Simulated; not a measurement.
# Ga2O3 (R-3c): Ga_i (4-fold void), q = +2, part 2 of 2

How does the lattice of Ga2O3 (R-3c) respond to Ga_i (4-fold void) at charge +2, and which states lie at the filling edge? The model is a cell of 80 host atoms with 1 Ga put in.

Plane-wave PAW DFT, PBEsol; relaxation and single points of a defect supercell at fixed charge in a uniform background.

So far: The starting structure; Geometry, PBEsol.

### 3. Single point

Level of this step: plane-wave PAW DFT, PBEsol; single point of a charged defect supercell on the structure relaxed with PBEsol; PAW set soft_1.

The relaxed structure is kept and the sampling changed to a 2×2×2 shifted mesh. This run also reports how far each state near the gap is spread, and the spin density at the nuclei.

The sampling is now a 2×2×2 shifted mesh.

Contents of qp2_M1.point/input.yaml:

```yaml
crystal:
  checkpoint: "../qp2_M1.relax.run"
  host: checkpoint
total_charge: 2
basis:
  ecutwfc: 420
  xc_grid: 2
hamiltonian:
  xc: pbesol
  pseudopotentials: { kind: paw, paw: { folder: soft_1 }, xc_functional: pbe }
kpoints:
  mp_grid: { grid: [2, 2, 2], shift: [0.5, 0.5, 0.5] }
magnetization:
  spin_polarized: true
  initial_magnetization: 1
  spin_locking: { lock_magnetization: hard }
scf:
  occupations: { method: fermi_dirac, width: 0.01 }
  max_iter: 60
output:
  forces: true
  eigenvalues: true
  charged_corrections:
    epsilon: [4.48, 4.48, 4.34]
    static_epsilon: [13.08, 13.08, 18.82]
    defect_position: [0.043095, 0.488884, 0.447135]
  eigenstates: { localisation: true }
  populations: true
  efg: {}
  band_densities: [{ bands: [v1, v1] }, { bands: [c1, c1] }]
  write_density: true
  write_potential: true
  volumetric_format: npy
checkpoint:
  read: "../qp2_M1.relax.run"
  write: "../qp2_M1.point.run"
  compress: false
  write_wavefunctions: false
  write_every: 100000
```

Started as:

```bash
$ dft run input.yaml --threads 4 --pin off --max-ram 15073MiB --backend cpu --events-out ev --progress --plain --runs-dir out
```

Numbers of over 12 decimals in the logs are rounded to 6 here.

The log of the run:

```text
[...]
crystal.checkpoint: the structure is that of <dir>, a `relax` run, at its step 7: its result, under pbesol at a charge of 2 e; 81 atoms read, 0 with a starting moment; crystal.structure_sha256 for this input is
[...]
Crystal: 81 atoms, lattice volume = 776.784 Å³
Basis set: ecut = 420 eV, 15215 PW (Γ), exchange–correlation on 144×144×144 points (8 copies of the dense FFT grid, shifted against one another)
Bands: 439, of which v1, the nominal top of the filled ones, is band 358 counted from 1 (357 counted from 0)
Symmetry: 1 space group operations
[...]
k-points: 4 of 8 (time reversal used)
[...]
Stability of the state it starts from, as read at its close in the collinear treatment: not read negative (Ritz values of 1 − χ₀K, real part plus size of imaginary part, from 0.98 to 1.6, by its mixing steps under no symmetry); [...]
Starting moments: Σ|m| = 1 μB on 81 of 81 sites; this step starts from the density that it was given
[...]
iter 1 solved again at ethr=5.61e-7 eV; its pass at ethr=3.10e-3 eV (dr2=4.01e-3 eV) is discarded
[...]
SCF iter   8: F=-150497.358079 eV  HF=-150497.358079 eV  |F-HF|=2.91e-10  |Δ(HF+E_count)|=   2.59e-9  Δρ=2.37e-7 (↑2.37e-7 ↓1.88e-7)  dr2=1.32e-9  dr2_m=5.08e-11  M=1.000 μB ∫|m|=1.113 μB  ethr=3.21e-12  ⟨swp⟩=6.0  Hψ=16530  notcnv=0
SCF 1 converged in 8 iterations: F = -150497.358079 eV  dr2 = 1.32e-9
[...]
SCF converged after 8 iterations
[...]
Magnetization: 1.0000 μB (358.0000 up, 357.0000 down)
Absolute magnetization: 1.0126 μB (∫|ρ↑−ρ↓|, with the PAW one-centre terms)
[...]
Per-site moments (μB) at R_I (Å): [(0.00513844, 0.788517), (0.00499359, 0.777201), (0.00377078, 0.787607), [... 78 left out ...]
Free energy (F): -150497.358079 eV
[...]
Internal energy: -150497.358079 eV  (E = F + TS)
E sigma→0 (E₀):  -150497.358079 eV
Fermi energy:    12.798666 (↑ 13.603746, ↓ 10.720624) eV
[...]
--- Forces (eV/Å), atoms counted from 1 ---
  atom   1  Ga    -0.00983592    -0.01221343    -0.00458248
  atom   2  Ga    -0.02337418    -0.01405332     0.00654341
  [... 5 atoms left out ...]
  atom   8  O      0.05885850    -0.03042029    -0.00816154
  [... 8 atoms left out ...]
  atom  17  O      0.00105424    -0.06602784     0.00883792
  [... 6 atoms left out ...]
  atom  24  Ga     0.00073781    -0.02675599    -0.00709715
  [... 1 atom left out ...]
  atom  26  O      0.05648112     0.03481786     0.00891237
  [... 14 atoms left out ...]
  atom  41  Ga    -0.00101297     0.00027605     0.00335585
  [... 18 atoms left out ...]
  atom  60  O     -0.05531878    -0.03513263    -0.00849536
  [... 8 atoms left out ...]
  atom  69  O     -0.00065834     0.06604765    -0.00850396
  [... 5 atoms left out ...]
  atom  75  O     -0.05921767     0.03097370     0.00803557
  [... 5 atoms left out ...]
  atom  81  Ga    -0.00081862    -0.00112229    -0.00075721
  max |Σ_I F_I| component: 2.65e-8 eV/Å
--- PAW observables at the nuclei: V_zz in 10²¹ V/m², potentials from the cell's mean, atoms counted from 1 ---
  [... 2 lines on atoms farther from the defect left out ...]
  atom   2  Ga V_zz =    +3.996392   η = 0.7874   by run symmetry: allowed
            electrostatic potential = -4134.963224 V   contact ρ = 191123.510144 e/Å³   contact ρ_s (e/Å³): all electrons +1.763168, valence +1.740394
  [... 10 lines on atoms farther from the defect left out ...]
  atom   8  O  V_zz =    -4.062700   η = 0.7126   by run symmetry: allowed
[...]
atom  17  O  V_zz =    -4.062842   η = 0.7132   by run symmetry: allowed
[...]
atom  24  Ga V_zz =    +3.999406   η = 0.7863   by run symmetry: allowed
[...]
atom  26  O  V_zz =    -4.061397   η = 0.7125   by run symmetry: allowed
[...]
atom  41  Ga V_zz =    +1.101041   η = 0.0030   by run symmetry: allowed
[...]
atom  60  O  V_zz =    -4.062098   η = 0.7127   by run symmetry: allowed
[...]
atom  69  O  V_zz =    -4.063483   η = 0.7127   by run symmetry: allowed
[...]
atom  75  O  V_zz =    -4.062040   η = 0.7137   by run symmetry: allowed
[...]
atom  81  Ga V_zz =    +0.225425   η = 0.0047   by run symmetry: allowed
[...]
F Makov-Payne    = n/a  (the rows are of the electrons' constant alone; dft place-levels tells what screens the charge)
[...]
--- Band table (eV; the first three rows and the last of 8) ---
[...]
[... further k-points left out ...]
--- Löwdin populations: 81 sites ---
  site symbol       q [e]    m [muB]
     0     Ga     11.9645     0.0167
     1     Ga     11.9705     0.0169
  [... 5 atoms left out ...]
     7      O      6.6281     0.0132
  [... 8 atoms left out ...]
    16      O      6.6281     0.0132
  [... 6 atoms left out ...]
    23     Ga     11.9705     0.0169
  [... 1 atom left out ...]
    25      O      6.6281     0.0132
  [... 14 atoms left out ...]
    40     Ga     11.9895     0.0175
  [... 18 atoms left out ...]
    59      O      6.6281     0.0132
  [... 8 atoms left out ...]
    68      O      6.6281     0.0132
  [... 5 atoms left out ...]
    74      O      6.6281     0.0132
  [... 5 atoms left out ...]
    80     Ga     12.0133     0.0124
  spilling = 0.002411 (of n_electrons = 715.000000)
--- Band densities, each state counted as filled ---
  window                                       electrons  max residual (eV)  cut levels
  bands: [v1, v1]                    1.000000 + 1.000000             5.4e-5           0
  bands: [c1, c1]                    1.000000 + 1.000000             6.0e-5           0
```

It took 6.2 min on 4 threads of Arm Neoverse V1, shared host; peak memory 6.4 GiB; 24 min of CPU time.

Reading the cycles: dr2 is the Hartree energy of the density residual (eV), the measure of convergence; HF is the Harris–Foulkes estimate of the energy, which meets the free energy F at convergence.

Under PBEsol at a 2×2×2 shifted mesh the largest force component on this structure is 0.07 eV/Å.

From eigenstates.tsv, first k-point; energies on the run's zero. The participation number counts the atoms that a state is spread over, of 81; bands count from 0.

```tsv
spin	band	energy (eV)	occupation	participation	largest share on	share
down	351	8.995	1.00	36.5	O30	0.05
down	352	9.065	1.00	42.7	O56	0.04
down	353	9.067	1.00	32.5	O29	0.09
down	354	9.067	1.00	32.4	O65	0.08
down	355	9.099	1.00	25.2	O29	0.11
down	356	9.100	1.00	25.2	O6	0.10
down	357	12.283	0.00	80.1	Ga34	0.02
down	358	14.105	0.00	78.6	Ga34	0.02
down	359	15.086	0.00	42.2	Ga34	0.06
down	360	15.269	0.00	61.1	Ga81	0.04
down	361	15.275	0.00	62.7	Ga13	0.03
up	352	9.050	1.00	42.6	O56	0.04
up	353	9.052	1.00	32.3	O29	0.09
up	354	9.052	1.00	32.3	O65	0.08
up	355	9.085	1.00	25.2	O29	0.11
up	356	9.085	1.00	25.1	O6	0.10
up	357	12.254	1.00	80.0	Ga34	0.02
up	358	14.078	0.00	78.5	Ga34	0.02
up	359	15.055	0.00	41.5	Ga34	0.06
up	360	15.240	0.00	61.4	Ga81	0.03
up	361	15.249	0.00	62.6	Ga13	0.03
up	362	15.250	0.00	62.5	Ga1	0.04
```

Löwdin populations of the atoms near the centre, and their excess over far atoms of the same element, which can also hold differences between inequivalent host sites (the log counts sites from 0):

```tsv
atom	distance from the centre (Å)	electrons	excess
Ga81	0.51	12.013	0.048
O8	1.70	6.628	-0.004
O26	1.74	6.628	-0.004
O69	1.74	6.628	-0.004
Ga41	2.29	11.990	0.025
O17	2.30	6.628	-0.004
O60	2.30	6.628	-0.004
O75	2.33	6.628	-0.004
```

The atoms' spheres hold 0.57 of the 1 μB, none over 0.02 μB.

Isotropic hyperfine couplings from the contact spin densities (Fermi contact term with core polarisation, no dipolar part), the largest:

```tsv
atom	isotope	distance from the centre (Å)	contact spin density (e/Å³)	A (MHz)
Ga34	69Ga	5.25	1.94	309.1
Ga42	69Ga	4.88	1.94	309.0
Ga41	69Ga	2.29	1.87	297.4
Ga33	69Ga	2.65	1.86	297.3
Ga74	69Ga	3.44	1.76	281.2
Ga2	69Ga	2.55	1.76	281.1
Ga52	69Ga	3.37	1.76	281.1
Ga14	69Ga	3.01	1.76	281.0
Ga24	69Ga	2.64	1.76	281.0
Ga62	69Ga	3.04	1.76	280.9
```

Spin density in the ac plane at fractional y = 0.489, through the centre, with atoms of O and Ga within 0.45 Å of it.

Ten even steps from '_' (-1.21 × 1e-2 e/Å³) to '@' (2.42 × 1e-2 e/Å³), each cell a mean:
```
--------------------======------------------------====------
------------====------==------------------====----========--
------------==++==------------------------++**++----======--
--------------====--------------------------++++------======
--------------------------------------------------------====
------------------------------------------------------------
------------------------------------------------------------
------==------====------------------------------------------
------====----##%%++----------------====----==**++----------
----======----==####==--------------======--==##@@++----==--
--==========------==----------------======----==++++----==--
__--==----------------------------------------------------..
::--==------------========----------------------============
======----++**==----========------------==++==----==========
----------==++++----======----------------**##==----========
----------------------======----------------++==----======--
--------------------------------------------------------==--
------------------------------------------------------------
------------------------------------------------------------
----==------==++==------------------------====--------------
----====----==%%%%==----------------------==****==----------
----======----==**++----------------====----==**++----------
------======------------------------====--------==----------
------------------------------------------------------------
```
Columns run along a (10.7 Å), rows up along c (10.7 Å). Atoms in or near the plane, at fractional coordinates: O at (0.27, 0.13), O at (0.29, 0.62), O at (0.21, 0.38), O at (0.23, 0.88), O at (0.77, 0.12), O at (0.79, 0.62), O at (0.71, 0.38), O at (0.73, 0.87), Ga at (0.00, 0.50).

Valence density in the ac plane at fractional y = 0.489, through the centre, with atoms of O and Ga within 0.45 Å of it. It is the smooth field of the valence electrons, not physical close to the nuclei.

Ten steps, logarithmic in the rise over the least value, from '0' (0 e/Å³) to '9' (30 e/Å³), each cell a mean:
```
000012221122210000012211122210
000013553224531000013443124531
100002565323542100013565323542
110001344321222110001355311222
110000112210011110000122210011
000000001100001100000001100000
110001121100011110000111000011
211111344310011211101233200011
222211356631001122211356521011
211111246642000012321246642122
531111113442100001221123442246
972111101122100000111101222248
874223211122210000123211111125
332124542124431000124542122111
111113554213442100014664223321
110001333211222100002454212221
110000111100011110000122211111
000000000000011100000011000011
100001221000011110001111000011
211112444200011211112443100011
222212466520001122212466410001
112321246531000112321356531000
001221123431000001221124431000
000111111121000000111111221000
```
Columns run along a (10.7 Å), rows up along c (10.7 Å). Atoms in or near the plane, at fractional coordinates: O at (0.27, 0.13), O at (0.29, 0.62), O at (0.21, 0.38), O at (0.23, 0.88), O at (0.77, 0.12), O at (0.79, 0.62), O at (0.71, 0.38), O at (0.73, 0.87), Ga at (0.00, 0.50).

Electrostatic potential energy in the ac plane at fractional y = 0.489, through the centre, with atoms of O and Ga within 0.45 Å of it. With pseudopotentials it is smooth inside the atoms' cores, unlike the true potential.

Ten even steps from '0' (-25 eV) to '9' (16 eV), each cell a mean:
```
999997788767778999998788767778
999995115769987899995136769977
799997200667997799996101767996
789999731587676789999611587676
889999988899877889999987899877
889999998999998899999999999998
888899988999998888999999999999
876678623799998766789856899998
876667600069999766668610278888
677666740028999877767830037666
877777886348999987666885237689
997788888777899999877888888689
998687788767778999987788777768
787673137769977999982137666676
777786104867997799994003668767
899998745887676789998412766767
899999988999877889999988887667
899999999999998899999999999888
888999888999998888999889999998
766788314899998767788425899998
766668300289999766668200399999
877767720059999877767610069999
987666885469999987666874369999
999877888777899998877888777899
```
Columns run along a (10.7 Å; values clipped at the 3rd and 97th percentile), rows up along c (10.7 Å). Atoms in or near the plane, at fractional coordinates: O at (0.27, 0.13), O at (0.29, 0.62), O at (0.21, 0.38), O at (0.23, 0.88), O at (0.77, 0.12), O at (0.79, 0.62), O at (0.71, 0.38), O at (0.73, 0.87), Ga at (0.00, 0.50).

### 4. Results

```
charge                                                                 : +2
total moment                                                           : 1.00 μB, locked in the input
energy gained in the first finished relaxation of this state as set up : 10.39 eV, from the start as set up
largest displacement from the places given at the start                : 0.51 Å
neighbours of Ga81                                                     : O 1.97, O 1.97, O 1.97, O 1.97, O 1.97, O 1.97 Å
states at the filling edge                                             : highest filled above lowest empty
```

**Reading.** At charge +2 the cell relaxes by 10.39 eV from its start (a figure that depends in part on that start) in its first finished relaxation; after the last one (PBEsol) atoms stand up to 0.51 Å from the places given at the start. The energy fell by 10.389 eV from the randomly displaced start; against the sites as typed, Ga81 ends farthest off, by 0.51 Å, once the mean shift is taken out. Under PBEsol at a 2×2×2 shifted mesh, the highest filled level lies above the lowest empty one, over k-points or spin channels, under a smearing of 0.01 eV. Under PBEsol the spin or a carrier reads as spread out; as far as it is, those hyperfine couplings shrink as the cell grows and aren't those of a centre alone. Keep in mind: PBEsol makes the gap too small and tends to spread out bound carriers.

[Logs are printed without paths, hosts, clocks, repeated set-up lines and the standing remarks that a program may print on its own settings, such as how far it seeks lower states.]

[Hosts, paths, dates, database ids (printed as entryN), source tags and the programs' standing remarks are cut or masked in the printed files.]

[A defect's name tells the site on which it was built; relaxed atoms can leave that site.]

[For some hosts the program warned that the k-mesh of the response run may be too coarse for force constants and the static dielectric constant; such warnings are not shown here.]
